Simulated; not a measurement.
# Charge state +1 of V_F in LiTaF6 (R-3), part 3 of 3

How does the lattice of LiTaF6 (R-3) respond to V_F at charge +1, and which states lie at the filling edge? The model is a cell of 64 host atoms with 1 F taken out.

Plane-wave PAW DFT, LDA; relaxation and single points of a defect supercell at fixed charge in a uniform background.

So far. Step 3 (Levels and charges at this geometry): Under LDA at the first k-point of a 2×2×2 shifted mesh, the highest filled state is spread over 22 of 63 atoms, and the lowest empty one, 5.76 eV above it, is spread over 2 of 63 atoms.

## 4. A variation

Level of this step: plane-wave PAW DFT, LDA; relaxation of a defect supercell at fixed charge, one choice changed.

The first relaxation is repeated from another random start, with a change in its input.

Input file qp1.try0/input.yaml:

```yaml
crystal:
  lattice:
    - [2.5133515, 1.45108418, 4.45460925]
    - [-2.5133515, 1.45108418, 4.45460925]
    - [0.0, -2.90216831, 4.45460926]
  atoms:
    - { symbol: Li, position: [0.5, 0.5, 0.5] }
    - { symbol: Ta, position: [0.0, 0.0, 0.0] }
    - { symbol: F, position: [0.63733918, 0.24706807, 0.86987392] }
    - { symbol: F, position: [0.24706807, 0.86987392, 0.63733918] }
    - { symbol: F, position: [0.86987392, 0.63733918, 0.24706807] }
    - { symbol: F, position: [0.36266082, 0.75293193, 0.13012608] }
    - { symbol: F, position: [0.75293193, 0.13012608, 0.36266082] }
    - { symbol: F, position: [0.13012608, 0.36266082, 0.75293193] }
  supercell: [2, 2, 2]
  defects: [{ vacancy: 30 }]
total_charge: 1
basis:
  ecutwfc: 420
  xc_grid: 2
hamiltonian:
  xc: lda
kpoints:
  mp_grid: { grid: [1, 1, 1] }
scf:
  occupations: { method: fermi_dirac, width: 0.01 }
  max_iter: 60
output:
  forces: true
  charged_corrections:
    epsilon: 2.33
    static_epsilon: [6.24, 6.24, 6.42]
    defect_position: [0.377305, 0.569513, 0.675165]
relax:
  f_tol: 0.02
  max_steps: 40
  random_displacement: { seed: 5179 }
magnetization:
  spin_polarized: true
  initial_magnetization: 2
```

The run is started by

```sh
$ dft run input.yaml --threads 4 --pin off --max-ram 6594MiB --backend cpu --events-out ev --progress --plain --runs-dir out
```

Numbers of over 12 decimals in the logs are rounded to 6 here.

Log:

```text
[...]
Crystal: 63 atoms, lattice volume = 779.824 Å³
Basis set: ecut = 420 eV, 15251 PW (Γ), exchange–correlation on 144×144×144 points (8 copies of the dense FFT grid, shifted against one another)
Bands: 292, of which v1, the nominal top of the filled ones, is band 228 counted from 1 (227 counted from 0)
Symmetry: 1 space group operations
k-points: 1
[...]
Starting moments: Σ|m| = 2 μB on 63 of 63 sites
[...]
SCF iter   1: F=—  HF=-116436.473098 eV  |F-HF|=—  |Δ(HF+E_count)|=         —  Δρ=4.36e-2 (↑4.36e-2 ↓4.29e-2)  dr2=7.87e1  dr2_m=2.53e-1  M=2.000 μB ∫|m|=2.053 μB  β_m=0.30  ethr=3.10e-3  ⟨swp⟩=6.0  Hψ=2118  notcnv=0  defer=22
[...]
spin=Collinear: Kerker preconditioning applied to the charge; magnetization (m = ρ↑ − ρ↓) channel mixes plain (no charge-response kernel on spin).
SCF iter   2: F=—  HF=-116436.507103 eV  |F-HF|=—  |Δ(HF+E_count)|=         —  Δρ=2.55e-2 (↑2.55e-2 ↓2.48e-2)  dr2=3.24e1  dr2_m=7.98e-2  M=0.000 μB ∫|m|=0.200 μB  β_m=0.30  ethr=3.10e-3  ⟨swp⟩=3.0  Hψ=869  notcnv=0  defer=111
[...]
SCF iter  13: F=-116453.819475 eV  HF=-116453.819475 eV  |F-HF|=2.52e-7  |Δ(HF+E_count)|=   1.27e-6  Δρ=2.67e-6 (↑2.67e-6 ↓2.62e-6)  dr2=3.13e-7  dr2_m=1.90e-11  M=0.000 μB ∫|m|=0.000 μB  ethr=1.04e-9  ⟨swp⟩=2.0  Hψ=1538  notcnv=0
WARN: the starting moments were not kept: the SCF closed with an absolute magnetisation of 6.8e-6 μB, where they sum to 2 μB in size (63 sites). That is at most 0.1 of that sum. [...]
SCF 1 converged in 13 iterations: F = -116453.819475 eV  dr2 = 3.13e-7
[...]
relax step   1: F+E_penalty+E_count = -116453.81947459 eV  Δ(F+E_penalty+E_count) = +0.000e0 eV  max|allowed force component| = 4.281e0 eV/Å  Δτ_max = 0.0000 Å  (13 SCF iters, dr2 threshold 1.00e-5 eV, accepted)
[...]
relax step   2: F+E_penalty+E_count = -116455.99186146 eV  Δ(F+E_penalty+E_count) = -2.172e0 eV  max|allowed force component| = 1.226e0 eV/Å  Δτ_max = 0.1601 Å  (7 SCF iters, dr2 threshold 1.00e-4 eV, accepted)
[...]
relax step   5: F+E_penalty+E_count = -116456.76984940 eV  Δ(F+E_penalty+E_count) = -8.537e-2 eV  max|allowed force component| = 2.977e-1 eV/Å  Δτ_max = 0.1728 Å  (6 SCF iters, dr2 threshold 1.00e-4 eV, accepted)
[...]
relax step   8: F+E_penalty+E_count = -116456.80283943 eV  Δ(F+E_penalty+E_count) = -4.094e-4 eV  max|allowed force component| = 1.154e-2 eV/Å  Δτ_max = 0.0226 Å  (7 SCF iters, accepted)
NSCF: frozen V_eff on 1 k-points
[...]
SCF converged after 7 iterations
Magnetization: 0.0000 μB (228.0000 up, 228.0000 down)
Absolute magnetization: 0.0000 μB (∫|ρ↑−ρ↓|, with the PAW one-centre terms)
[...]
Per-site moments (μB) at R_I (Å): [(3.554990172203754e-11, 0.796855), (5.188502798119118e-10, 0.779938), (-6.854560502417948e-10, 0.779767), [... 60 left out ...]
Free energy (F): -116456.802839 eV
[...]
Internal energy: -116456.802839 eV  (E = F + TS)
E sigma→0 (E₀):  -116456.802839 eV
Fermi energy:    3.571210 eV
[...]
--- Forces (eV/Å), atoms counted from 1 ---
  atom   1  Li     0.00281461     0.00206621     0.00454795
  atom   2  Ta     0.00660252    -0.00661073    -0.00297414
  [... 10 atoms left out ...]
  atom  13  F     -0.00059634    -0.00993402    -0.00113251
  [... 5 atoms left out ...]
  atom  19  F     -0.00211227    -0.00083785     0.00437567
  [... 5 atoms left out ...]
  atom  25  Li     0.00392121    -0.00362069     0.00174103
  [... 1 atom left out ...]
  atom  27  F     -0.00094443     0.00150635    -0.00426127
  [... 1 atom left out ...]
  atom  29  F      0.00076855     0.00353446     0.00057841
  atom  30  F     -0.00194014    -0.00300554    -0.00057051
  atom  31  F      0.00077702     0.00086050    -0.00326713
  [... 13 atoms left out ...]
  atom  45  F      0.00151598     0.00037966     0.00243586
  [... 9 atoms left out ...]
  atom  55  F      0.00211215    -0.00154833     0.00309583
  [... 1 atom left out ...]
  atom  57  Ta     0.00401868     0.01154186    -0.00596671
  [... 6 atoms left out ...]
  max |Σ_I F_I| component: 1.12e-5 eV/Å
[...]
--- Band table (eV) ---
[...]
--- The result so far, ahead of a search for a lower minimum behind the relaxation; the run's own can be another ---
--- Relaxed structure (8 steps of the walk, 8 accepted, 0 SCFs on fresh bases) ---
  F+E_penalty+E_count = -116456.80283943 eV   max|allowed force component| = 1.154e-2 eV/Å
  atoms:
    - { symbol: Li, position: [0.248789, 0.251301, 0.252928] }
    - { symbol: Ta, position: [-0.000595, 0.001687, -0.001892] }
    [... 10 atoms left out ...]
    - { symbol: F, position: [0.440084, 0.330758, 0.618353] }
    [... 5 atoms left out ...]
    - { symbol: F, position: [0.319135, 0.618671, 0.454246] }
    [... 5 atoms left out ...]
    - { symbol: Li, position: [0.235131, 0.773768, 0.754350] }
    [... 1 atom left out ...]
    - { symbol: F, position: [0.319391, 0.626055, 0.928707] }
    [... 1 atom left out ...]
    - { symbol: F, position: [0.429832, 0.823422, 0.623970] }
    - { symbol: F, position: [0.176295, 0.874686, 0.568397] }
    - { symbol: F, position: [0.070796, 0.678642, 0.876704] }
    [... 13 atoms left out ...]
    - { symbol: F, position: [0.667927, 0.388803, 0.563696] }
    [... 9 atoms left out ...]
    - { symbol: F, position: [0.546089, 0.679008, 0.402276] }
    [... 1 atom left out ...]
    - { symbol: Ta, position: [0.527758, 0.490286, 0.455223] }
    [... 69 atoms left out ...]
```

Wall time 1.7 min (4 threads of Arm Neoverse V2, shared host); peak memory 1.5 GiB; 6.5 min of CPU time.

The change under test: free moment. Keys that steer the run, such as step limits, occupations and the start, can differ too, as the input shows.

The steps of the relaxation:

| step | energy less that of the first step (eV) | largest force component (eV/Å) |
| --- | --- | --- |
| 1 | 0.0000 | 4.2815 |
| 2 | -2.1724 | 1.2258 |
| 3 | -2.7562 | 0.5867 |
| 4 | -2.8650 | 0.7270 |
| 5 | -2.9504 | 0.2977 |
| 6 | -2.9750 | 0.1359 |
| 7 | -2.9830 | 0.0281 |
| 8 | -2.9834 | 0.0115 |

The atoms that moved most (Å, from the sites as typed, ahead of the random displacement, the mean shift of all atoms taken out):

| atom | dx | dy | dz | length |
| --- | --- | --- | --- | --- |
| Ta57 | 0.198 | 0.306 | -0.240 | 0.436 |
| F35 | 0.029 | 0.352 | -0.185 | 0.399 |
| Li32 | 0.174 | 0.084 | -0.141 | 0.239 |
| F55 | -0.074 | -0.218 | 0.039 | 0.233 |
| Li25 | -0.184 | -0.006 | 0.117 | 0.218 |
| F19 | 0.037 | -0.131 | 0.131 | 0.189 |
| F38 | 0.117 | -0.093 | -0.030 | 0.153 |
| F28 | -0.109 | 0.103 | 0.017 | 0.151 |

With the change (free moment) the relaxation ends 0.000 eV below the first, level with it.

From the caveats of place-levels on the LDA run of this state at a 2×2×2 shifted mesh, each cut to its opening words:

- charge +1: how wide its charge is, is not read beside other atoms or cores, and a band state would take no correction
- charge +1: its displacements don't fall off away from the defect: farther atoms stand 0.069 Å off the host's places

The relaxation ends 47 meV an atom lower than the displaced start, with a largest force component of 0.012 eV/Å. No moment survives the cycle: this start ends non-magnetic.

## 5. Results

```
charge                                                                 : +1
total moment                                                           : none, the run has no spin polarisation
energy gained in the first finished relaxation of this state as set up : 2.72 eV, from the randomly displaced start
largest displacement from the ideal sites                              : 0.44 Å
atoms nearest to the centre                                            : Li 2.17, Ta 2.32, F 2.46, F 2.48, F 2.56, F 2.58 Å
correction by place-levels, image charge and alignment (LDA)           : 0.24 eV
highest filled state at the first k-point                              : spread over 22 of 63 atoms
lowest empty state at the first k-point                                : 5.76 eV above it, spread over 2 of 63 atoms
```

**Reading.** At charge +1 the cell relaxes by 2.72 eV from its start (a figure that depends in part on that start) in its first finished relaxation; after the last one (LDA) atoms stand up to 0.44 Å from the ideal sites; at the first k-point the highest filled state is spread over 22 of 63 atoms and the lowest empty one lies 5.76 eV above it. place-levels (LDA) holds charge +1 at 0 μB, and puts (+1/0) at 5.75 eV above the valence top, with a gap of 6.56 eV. The energy fell by 2.719 eV from the randomly displaced start; against the sites as typed, Ta57 ends farthest off, by 0.44 Å, once the mean shift is taken out. With the change (free moment) the relaxation ends 0.000 eV below the first, level with it. What this leaves open: LDA makes the gap too small and tends to spread out bound carriers; spin–orbit coupling, which can matter with heavy atoms, is left out.

[Logs are printed without paths, hosts, clocks, repeated set-up lines and the standing remarks that a program may print on its own settings, such as how far it seeks lower states.]

[Hosts, paths, dates, database ids (printed as entryN), source tags and the programs' standing remarks are cut or masked in the printed files.]

[A defect's name tells the site on which it was built; relaxed atoms can leave that site.]

[For some hosts the program warned that the k-mesh of the response run may be too coarse for force constants and the static dielectric constant; such warnings are not shown here.]
